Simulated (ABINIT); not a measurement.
Planning a run of ABINIT 10.8.3 on MgO (P6_3mc). The input:

```
acell 3*1.0 Angstrom
rprim 
  3.307786986490 0.000000000027 0.000000000000
  -1.653893493269 2.864627560595 0.000000000000
  0.000000000000 0.000000000000 4.982881670000
ntypat 2
znucl 12 8
natom 4
typat 1 1 2 2
xred 
  0.333333333333 0.666666666667 0.002159740000
  0.666666666667 0.333333333333 0.502159740000
  0.333333333333 0.666666666667 0.402440260000
  0.666666666667 0.333333333333 0.902440260000
pp_dirpath "pseudos"
pseudos "Mg.upf, O.upf"
ecut 38
ngkpt 3 3 4
nshiftk 1
shiftk 0 0 0
kptopt 1
chksymbreak 0
istwfk *1
occopt 1
irdwfk 1
optdriver 4
nband 178
gwcalctyp 0
ecutsigx 38
symsigma 1
nkptgw 9
kptgw 
  0.0000000000 0.0000000000 0.0000000000
  0.3333333333 0.0000000000 0.0000000000
  0.3333333333 0.3333333333 0.0000000000
  0.0000000000 0.0000000000 0.2500000000
  0.3333333333 0.0000000000 0.2500000000
  0.3333333333 0.3333333333 0.2500000000
  0.0000000000 0.0000000000 0.5000000000
  0.3333333333 0.0000000000 0.5000000000
  0.3333333333 0.3333333333 0.5000000000
bdgw 
  11 40
  11 40
  11 40
  11 40
  11 40
  11 40
  11 40
  11 40
  11 40
ecuteps 6.6
irdscr 1
ppmodel 1
indata_prefix "in"
outdata_prefix "out"
tmpdata_prefix "tmp"
```

```sh
OMP_NUM_THREADS=1 mpirun -n 4 abinit run.abi > log
```

How long will it take on 4 MPI ranks of Arm Neoverse V1, shared host, and how much memory?

It took 10 min; on shared hardware allow 5.2 min to 21 min. Peak host memory was 1.6 GiB.

[Paths, hosts, dates, memory and timing lines, banners, echoed tables and standing remarks are left out of the program output.]

[Logs are printed without paths, hosts, clocks, repeated set-up lines and the standing remarks that a program may print on its own settings, such as how far it seeks lower states.]

[Runs of the session that timed out or met a known fault of the program may be left out.]

[Hosts, paths, dates, database ids (printed as entryN), source tags and the programs' standing remarks are cut or masked in the printed files.]

[G0W0 gaps are taken among the corrected bands and points alone; a level outside them can change the order at an edge.]

[Where the unnamed code stands beside ABINIT at settings called matched, ABINIT's density can come from a denser mesh and the files from another edition; pairs whose starting gaps differed by over 0.03 eV were left out, so agreement reads better than it is.]
